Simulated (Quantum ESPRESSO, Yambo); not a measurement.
Related calculations, starting from PbO (P4/nmm).

The database entry behind the starting cell differs from later determinations by our own check (c about 1 % long), so it need not match the best structure at ambient conditions.

```xyz
4
Lattice="3.9600 0.0000 0.0000 0.0000 3.9600 0.0000 0.0000 0.0000 5.0700" Properties=species:S:1:pos:R:3 pbc="T T T"
Pb    0.0000    1.9800    1.2093
Pb    1.9800    0.0000    3.8607
O     0.0000    0.0000    0.0000
O     1.9800    1.9800    0.0000
```

The cell and positions come from the Crystallography Open Database and are kept as given unless a step says otherwise. Spin-orbit coupling is left out unless a run names it.

Binding of the lowest exciton below the direct gap on several meshes. The term is the screened Coulomb energy of one cell of the mesh. Program: Yambo 5.3.0.

| run | mesh cell's Coulomb term (eV) | binding (eV) |
| --- | --- | --- |
| 6×6×6 | 0.2549 | 0.228 |
| 6×6×4 | 0.2916 | 0.255 |
| 4×4×2 | 0.4543 | 0.374 |

**Question.** Fit the values against the mesh cell's Coulomb term by a straight line and predict the withheld run, 4×4×4 (mesh cell's Coulomb term = 0.371). How good is the prediction?

Least squares: the means are x = 0.3336 and y = 0.286 eV; Σ(x − x̄)(y − ȳ) = 0.01658 and Σ(x − x̄)² = 0.02252, so the slope is 0.736.

binding: 0.040 +0.7360 x eV, with an r.m.s. residual of 0.000 eV. It predicts 0.313 eV; the run gave 0.321 eV, a miss of +0.008 eV, 5 % of the range of the series. The prediction is good.

The binding follows the mesh's own term while the mesh is too coarse to resolve the exciton, and levels off only beyond that, so no converged binding can be read from this line.

Limits: not at the basis limit; no spin-orbit coupling; coarse k mesh.

Measured cost of this study's runs, whether or not they are used above (PBE, PbO, 4 atoms, cutoff 76 Ry), all on 4 MPI ranks of Arm Neoverse V1, shared host:

| program | run | k-mesh | bands | wall time |
| --- | --- | --- | --- | --- |
| Quantum ESPRESSO's pw.x | SCF | 6×6×4 | – | 34 s |
| Quantum ESPRESSO's pw.x | states at fixed density | 4×4×4 | 46 | 9.2 s |
| Quantum ESPRESSO's pw.x | states at fixed density | 6×6×4 | 46 | 13 s |
| Quantum ESPRESSO's pw.x | states at fixed density | 6×6×6 | 46 | 16 s |

Each time is that of one step. Some steps read the files of earlier runs, which need not all be listed here.

[Paths, hosts, dates, memory and timing lines, banners, echoed tables and standing remarks are left out of the program output.]

[Logs are printed without paths, hosts, clocks, repeated set-up lines and the standing remarks that a program may print on its own settings, such as how far it seeks lower states.]

[Runs of the session that timed out or met a known fault of the program may be left out.]

[Hosts, paths, dates, database ids (printed as entryN), source tags and the programs' standing remarks are cut or masked in the printed files.]

[This study's Quantum ESPRESSO runs used version 7.5.]
